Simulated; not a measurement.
# C (Fd-3m): Cu_C, q = +1, part 2 of 2

How does the lattice of C (Fd-3m) respond to Cu_C at charge +1, and which states lie at the filling edge? The model is a cell of 128 host atoms with 1 C taken out and 1 Cu put in.

Plane-wave PAW DFT, PBEsol; relaxation and single points of a defect supercell at fixed charge in a uniform background.

So far: The starting structure; Geometry, PBEsol.

## (3) Single point on the relaxed structure

Level of this step: plane-wave PAW DFT, PBEsol; single point of a charged defect supercell on the structure relaxed with PBEsol; PAW set soft_1.

Defect states can disperse in a cell of this size, so the energy is taken again at a 2×2×2 shifted mesh, on the relaxed structure. This run also reports how far each state near the gap is spread, and the spin density at the nuclei.

The sampling is now a 2×2×2 shifted mesh.

File qp1_M2.point/input.yaml:

```yaml
crystal:
  checkpoint: "../qp1_M2.relax.run"
  host: checkpoint
total_charge: 1
basis:
  ecutwfc: 420
  xc_grid: 2
hamiltonian:
  xc: pbesol
  pseudopotentials: { kind: paw, paw: { folder: soft_1 }, xc_functional: pbe }
kpoints:
  mp_grid: { grid: [2, 2, 2], shift: [0.5, 0.5, 0.5] }
magnetization:
  spin_polarized: true
  initial_magnetization: 2
  spin_locking: { lock_magnetization: hard }
scf:
  occupations: { method: fermi_dirac, width: 0.01 }
  max_iter: 80
output:
  forces: true
  eigenvalues: true
  charged_corrections:
    epsilon: 5.87
    static_epsilon: 5.87
    defect_position: [0.5, 0.5, 0.5]
  eigenstates: { localisation: true }
  populations: true
  efg: {}
checkpoint:
  read: "../qp1_M2.relax.run"
  write: "../qp1_M2.point.run"
  compress: false
  write_wavefunctions: false
  write_every: 100000
```

Run with:

```sh
> dft run input.yaml --threads 4 --pin off --max-ram 15073MiB --backend cpu --events-out ev --progress --plain --runs-dir out
```

Numbers of over 12 decimals in the logs are rounded to 6 here.

What it wrote:

```text
[...]
crystal.checkpoint: the structure is that of <dir>, a `relax` run, at its step 9: its result, under pbesol at a charge of 1 e; 128 atoms read, 0 with a starting moment; crystal.structure_sha256 for this input is
[...]
Crystal: 128 atoms, lattice volume = 718.100 Å³
Basis set: ecut = 420 eV, 14163 PW (Γ), exchange–correlation on 144×144×144 points (8 copies of the dense FFT grid, shifted against one another)
Bands: 392, of which v1, the nominal top of the filled ones, is band 263 counted from 1 (262 counted from 0)
Symmetry: 1 space group operations
[...]
k-points: 4 of 8 (time reversal used)
[...]
Stability of the state it starts from, as read at its close in the collinear treatment: not read negative (Ritz values of 1 − χ₀K, real part plus size of imaginary part, from 0.65 to 0.98, by its mixing steps under no symmetry); [...]
Starting moments: Σ|m| = 2 μB on 128 of 128 sites; this step starts from the density that it was given
[...]
iter 1 solved again at ethr=2.24e-5 eV; its pass at ethr=3.10e-3 eV (dr2=1.18e-1 eV) is discarded
[...]
SCF iter  10: F=-37921.014649 eV  HF=-37921.014649 eV  |F-HF|=1.35e-8  |Δ(HF+E_count)|=   2.21e-9  Δρ=1.01e-6 (↑6.54e-7 ↓1.01e-6)  dr2=1.50e-8  dr2_m=4.80e-10  M=2.000 μB ∫|m|=2.092 μB  ethr=4.44e-12  ⟨swp⟩=3.0  Hψ=5689  notcnv=0
SCF 1 converged in 10 iterations: F = -37921.014649 eV  dr2 = 1.50e-8
[...]
SCF converged after 10 iterations
[...]
Magnetization: 2.0000 μB (264.0000 up, 262.0000 down)
Absolute magnetization: 2.0954 μB (∫|ρ↑−ρ↓|, with the PAW one-centre terms)
[...]
Per-site moments (μB) at R_I (Å): [(-2.2983190417965155e-5, 0.634148), (0.000614128, 0.634135), (6.724831209957099e-5, 0.633585), [... 125 left out ...]
Free energy (F): -37921.014649 eV
[...]
Internal energy: -37921.014290 eV  (E = F + TS)
E sigma→0 (E₀):  -37921.014469 eV
Entropy (-TS):   -0.000359 eV (-0.003 meV/atom)
Fermi energy:    14.485771 (↑ 14.514231, ↓ 13.877676) eV
[...]
--- Forces (eV/Å), atoms counted from 1 ---
  atom   1  C      0.02966405     0.02961523     0.03426846
  atom   2  C     -0.03253739    -0.03252932    -0.03086239
  [... 51 atoms left out ...]
  atom  54  C     -0.08615322     0.29577509    -0.41092535
  atom  55  C      0.00285701    -0.19423674     0.05484935
  [... 22 atoms left out ...]
  atom  78  C      0.32717117    -0.07113323    -0.42556845
  atom  79  C     -0.21979277     0.02016454     0.03629495
  [... 4 atoms left out ...]
  atom  84  C      0.13860382     0.09834663    -0.06329449
  atom  85  Cu    -0.02614840    -0.01029709     0.42056651
  atom  86  C     -0.06185535    -0.06915595    -0.14584330
  [... 4 atoms left out ...]
  atom  91  C     -0.18101720    -0.12308890     0.20841520
  [... 23 atoms left out ...]
  atom 115  C     -0.11787760    -0.15845234     0.19978496
  [... 1 atom left out ...]
  atom 117  C     -0.05555016     0.03751572     0.09237785
  [... 11 atoms left out ...]
  max |Σ_I F_I| component: 1.62e-5 eV/Å
--- PAW observables at the nuclei: V_zz in 10²¹ V/m², potentials from the cell's mean, atoms counted from 1 ---
  [... 106 lines on atoms farther from the defect left out ...]
  atom  54  C  V_zz =    +0.430602   η = 0.2591   by run symmetry: allowed
            electrostatic potential = -419.781567 V   contact ρ = 860.745760 e/Å³   contact ρ_s (e/Å³): all electrons +0.145656, valence +0.365219
  atom  55  C  V_zz =    -0.322081   η = 0.3728   by run symmetry: allowed
[...]
atom  78  C  V_zz =    +0.440821   η = 0.2628   by run symmetry: allowed
[...]
atom  79  C  V_zz =    -0.329259   η = 0.3943   by run symmetry: allowed
[...]
atom  84  C  V_zz =    +1.007005   η = 0.3066   by run symmetry: allowed
[...]
atom  85  Cu V_zz =    +8.321808   η = 0.9647   by run symmetry: allowed
[...]
atom  86  C  V_zz =    -1.261639   η = 0.0731   by run symmetry: allowed
[...]
atom  91  C  V_zz =    +0.340679   η = 0.9839   by run symmetry: allowed
[...]
atom 115  C  V_zz =    +0.337995   η = 0.9600   by run symmetry: allowed
[...]
atom 117  C  V_zz =    +0.182790   η = 0.9841   by run symmetry: allowed
[...]
--- Charged-cell corrections in eV (Makov–Payne, q = +1.000 e, ε = 5.870) ---
[...]
E_corr1          = +0.395605  (monopole, q²α_M/2εL)
[...]
--- Band table (eV; the first three rows and the last of 8) ---
[...]
[... further k-points left out ...]
--- Löwdin populations: 128 sites ---
  site symbol       q [e]    m [muB]
     0      C      3.9822    -0.0001
     1      C      3.9811     0.0010
  [... 51 atoms left out ...]
    53      C      4.1663     0.2991
    54      C      3.9918    -0.0051
  [... 22 atoms left out ...]
    77      C      4.1657     0.2964
    78      C      3.9919    -0.0050
  [... 4 atoms left out ...]
    83      C      4.1252     0.1639
    84     Cu     17.8872     0.2266
    85      C      4.2287     0.4659
  [... 4 atoms left out ...]
    90      C      3.9878    -0.0004
  [... 23 atoms left out ...]
   114      C      3.9876    -0.0004
  [... 1 atom left out ...]
   116      C      3.9845    -0.0036
  [... 11 atoms left out ...]
  spilling = 0.003381 (of n_electrons = 526.000000)
```

The job ended after 5.1 min (4 threads of Arm Neoverse V1, shared host; peak memory 5.7 GiB).

The column dr2 measures how far the density is from self-consistency, as an energy; F and HF (Harris–Foulkes) agree once it is small.

Under PBEsol at a 2×2×2 shifted mesh the largest force component on this structure is 0.43 eV/Å, so it isn't at rest in these settings.

States next to the filling edge at the first k-point, on the run's own zero (eigenstates.tsv). The participation number counts the atoms that a state is spread over, of 128; bands count from 0.

| spin | band | energy (eV) | occupation | participation | largest share on | share |
| --- | --- | --- | --- | --- | --- | --- |
| down | 256 | 12.123 | 1.00 | 102.3 | C65 | 0.02 |
| down | 257 | 12.385 | 1.00 | 114.6 | C34 | 0.01 |
| down | 258 | 12.393 | 1.00 | 114.7 | C4 | 0.02 |
| down | 259 | 12.840 | 1.00 | 112.8 | C1 | 0.01 |
| down | 260 | 13.291 | 1.00 | 109.4 | Cu85 | 0.02 |
| down | 261 | 13.300 | 1.00 | 109.5 | Cu85 | 0.02 |
| down | 262 | 14.929 | 0.00 | 7.7 | C86 | 0.27 |
| down | 263 | 14.980 | 0.00 | 9.2 | Cu85 | 0.20 |
| down | 264 | 15.090 | 0.00 | 10.6 | Cu85 | 0.20 |
| down | 265 | 18.260 | 0.00 | 117.9 | C83 | 0.01 |
| down | 266 | 18.269 | 0.00 | 119.2 | C126 | 0.01 |
| up | 257 | 12.365 | 1.00 | 113.2 | C34 | 0.01 |
| up | 258 | 12.376 | 1.00 | 113.7 | C4 | 0.02 |
| up | 259 | 12.807 | 1.00 | 108.1 | Cu85 | 0.02 |
| up | 260 | 13.246 | 1.00 | 101.7 | Cu85 | 0.03 |
| up | 261 | 13.266 | 1.00 | 104.6 | Cu85 | 0.03 |
| up | 262 | 14.350 | 1.00 | 8.3 | C86 | 0.26 |
| up | 263 | 14.558 | 0.01 | 10.7 | Cu85 | 0.18 |
| up | 264 | 14.778 | 0.00 | 10.3 | C84 | 0.22 |
| up | 265 | 18.247 | 0.00 | 118.1 | C83 | 0.01 |
| up | 266 | 18.257 | 0.00 | 119.4 | C126 | 0.01 |
| up | 267 | 18.271 | 0.00 | 117.4 | C128 | 0.02 |

Under PBEsol at the first k-point of a 2×2×2 shifted mesh, the highest filled state is spin up, spread over 8 of 128 atoms, and the lowest empty one, 0.21 eV above it, is spin up, spread over 11 of 128 atoms.

Löwdin populations of the atoms near the centre, and their excess over far atoms of the same element, which can also hold differences between inequivalent host sites (the log counts sites from 0):

| atom | distance from the centre (Å) | electrons | excess |
| --- | --- | --- | --- |
| Cu85 | 0.05 | 17.887 | - |
| C84 | 1.76 | 4.125 | 0.144 |
| C78 | 1.79 | 4.166 | 0.184 |
| C86 | 1.80 | 4.229 | 0.247 |
| C54 | 1.80 | 4.166 | 0.185 |
| C115 | 2.52 | 3.988 | 0.006 |
| C91 | 2.52 | 3.988 | 0.006 |
| C79 | 2.53 | 3.992 | 0.011 |

The largest moments in the atoms' spheres: Cu85 0.28, C86 0.18, C54 0.12, C78 0.12, C84 0.07, C118 0.02 μB.

Isotropic hyperfine couplings from the contact spin densities (Fermi contact term with core polarisation, no dipolar part), the largest:

| atom | isotope | distance from the centre (Å) | contact spin density (e/Å³) | A (MHz) |
| --- | --- | --- | --- | --- |
| Cu85 | 63Cu | 0.05 | -0.719 | -63.2 |
| C86 | 13C | 1.80 | 0.211 | 17.6 |
| C94 | 13C | 3.90 | 0.160 | 13.4 |
| C118 | 13C | 3.90 | 0.160 | 13.4 |
| C88 | 13C | 3.90 | 0.157 | 13.1 |
| C78 | 13C | 1.79 | 0.146 | 12.1 |
| C54 | 13C | 1.80 | 0.146 | 12.1 |
| C30 | 13C | 3.91 | 0.135 | 11.2 |
| C102 | 13C | 3.90 | 0.134 | 11.2 |
| C22 | 13C | 3.91 | 0.125 | 10.4 |

From the caveats of place-levels on the PBEsol run of this state at a 2×2×2 shifted mesh, each cut to its opening words:

- charge +1 (2 μB): it parts from the run at its places by a charge that spreads by about 1.5 Å along one vector (1.4 Å or more is wide), by its potential at epsilon 5.87, taken [...]
- charge +1 (2 μB): its moments are held at its close (magnetization.spin_locking), by a field of 0.028 eV a Bohr magneton, and its energy and levels are of the state that this [...]

## (4) Results

```
charge                                                                 : +1
total moment                                                           : 2.00 μB, locked in the input
energy gained in the first finished relaxation of this state as set up : 13.33 eV, from the randomly displaced start
largest displacement from the ideal sites                              : 0.26 Å
neighbours of Cu85                                                     : C 1.78, C 1.78, C 1.79, C 1.81, C 2.49, C 2.49, C 2.51, C 2.55, C 2.55, C 2.55, C 2.55 Å
correction by place-levels, image charge and alignment (PBEsol)        : 0.50 eV
move of Cu85 off its site                                              : 0.05 Å
highest filled state at the first k-point                              : spin up, spread over 8 of 128 atoms
lowest empty state at the first k-point                                : 0.21 eV above it, spin up, spread over 11 of 128 atoms
```

**Reading.** At charge +1 the cell relaxes by 13.33 eV from its start (a figure that depends in part on that start) in its first finished relaxation; after the last one (PBEsol) atoms stand up to 0.26 Å from the ideal sites; at the first k-point the highest filled state is spread over 8 of 128 atoms and the lowest empty one lies 0.21 eV above it. place-levels (PBEsol) holds charge +1 at 0 μB (lowest) and 2 μB (0.02 eV over the lowest), and puts (+1/0) at 0.76 eV above the valence top, with a gap of 4.02 eV. The energy fell by 13.334 eV from the randomly displaced start; against the sites as typed, C86 ends farthest off, by 0.26 Å, once the mean shift is taken out. What this leaves open: PBEsol makes the gap too small and tends to spread out bound carriers; force components of up to 0.43 eV/Å remain in a run at the final settings.

[Logs are printed without paths, hosts, clocks, repeated set-up lines and the standing remarks that a program may print on its own settings, such as how far it seeks lower states.]

[Hosts, paths, dates, database ids (printed as entryN), source tags and the programs' standing remarks are cut or masked in the printed files.]

[A defect's name tells the site on which it was built; relaxed atoms can leave that site.]

[For some hosts the program warned that the k-mesh of the response run may be too coarse for force constants and the static dielectric constant; such warnings are not shown here.]
